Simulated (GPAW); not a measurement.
HgS (P3_221), treated twice.

The structure is trigonal, space group P3_221 (No. 154). Conventional cell: a = 4.431 Å, b = 4.431 Å, c = 9.746 Å, α = 90.00°, β = 90.00°, γ = 120.00°. Nearest to Hg lie 2 S at 2.39 Å. Nearest to S lie 2 Hg at 2.39 Å. Farther neighbours and most contacts between anions are not listed.

```xyz
6
Lattice="4.4307 0.0000 0.0000 -2.2154 3.8371 0.0000 0.0000 0.0000 9.7456" Properties=species:S:1:pos:R:3 pbc="T T T"
Hg    1.0702    0.0000    6.4971
Hg    1.6802    2.9103    0.0000
Hg   -0.5351    0.9269    3.2485
S     2.4080    0.0000    1.6243
S     1.0113    1.7517    4.8728
S    -1.2040    2.0854    8.1213
```

The cell and positions are those that the Materials Project relaxed with its own functionals (PBE, PBE+U or r2SCAN), kept fixed. Spin-orbit coupling is left out unless a run names it.

The first (GPAW, G0W0 on PBE, PAW, 3×3×2 mesh, 133 bands, screening to 50 eV, Godby-Needs plasmon pole) moved the gap on the mesh from 1.71 eV to 2.74 eV.

**Question.** What gap does the second give (GPAW, G0W0 with rALDA vertex on PBE, PAW, 3×3×2 mesh, 61 bands, screening to 30 eV, Godby-Needs plasmon pole)?

2.75 eV, that is +0.01 eV from the first. 

These stock PAW sets were not made for GW.

In the G0W0 with rALDA vertex run levels were corrected at 2 k points alone, so a gap called «on the mesh» is the least over those, and an edge elsewhere would be missed.

Measured cost of this study's runs, whether or not they are used above (GPAW, PBE, HgS, 6 atoms, k-mesh 3×3×2, cutoff 450 eV), all on 4 MPI ranks of Arm Neoverse V1, shared host:

| run | bands | screening cutoff | frequencies | wall time |
| --- | --- | --- | --- | --- |
| states at fixed density | 143 | – | – | 44 s |
| GW | 133 | 50 eV | plasmon pole | 12 min |
| GW | 61 | 30 eV | plasmon pole | 68 s |

Each time is that of one step. Some steps read the files of earlier runs, which need not all be listed here.

[Paths, hosts, dates, memory and timing lines, banners, echoed tables and standing remarks are left out of the program output.]

[Logs are printed without paths, hosts, clocks, repeated set-up lines and the standing remarks that a program may print on its own settings, such as how far it seeks lower states.]

[Runs of the session that timed out or met a known fault of the program may be left out.]

[Hosts, paths, dates, database ids (printed as entryN), source tags and the programs' standing remarks are cut or masked in the printed files.]
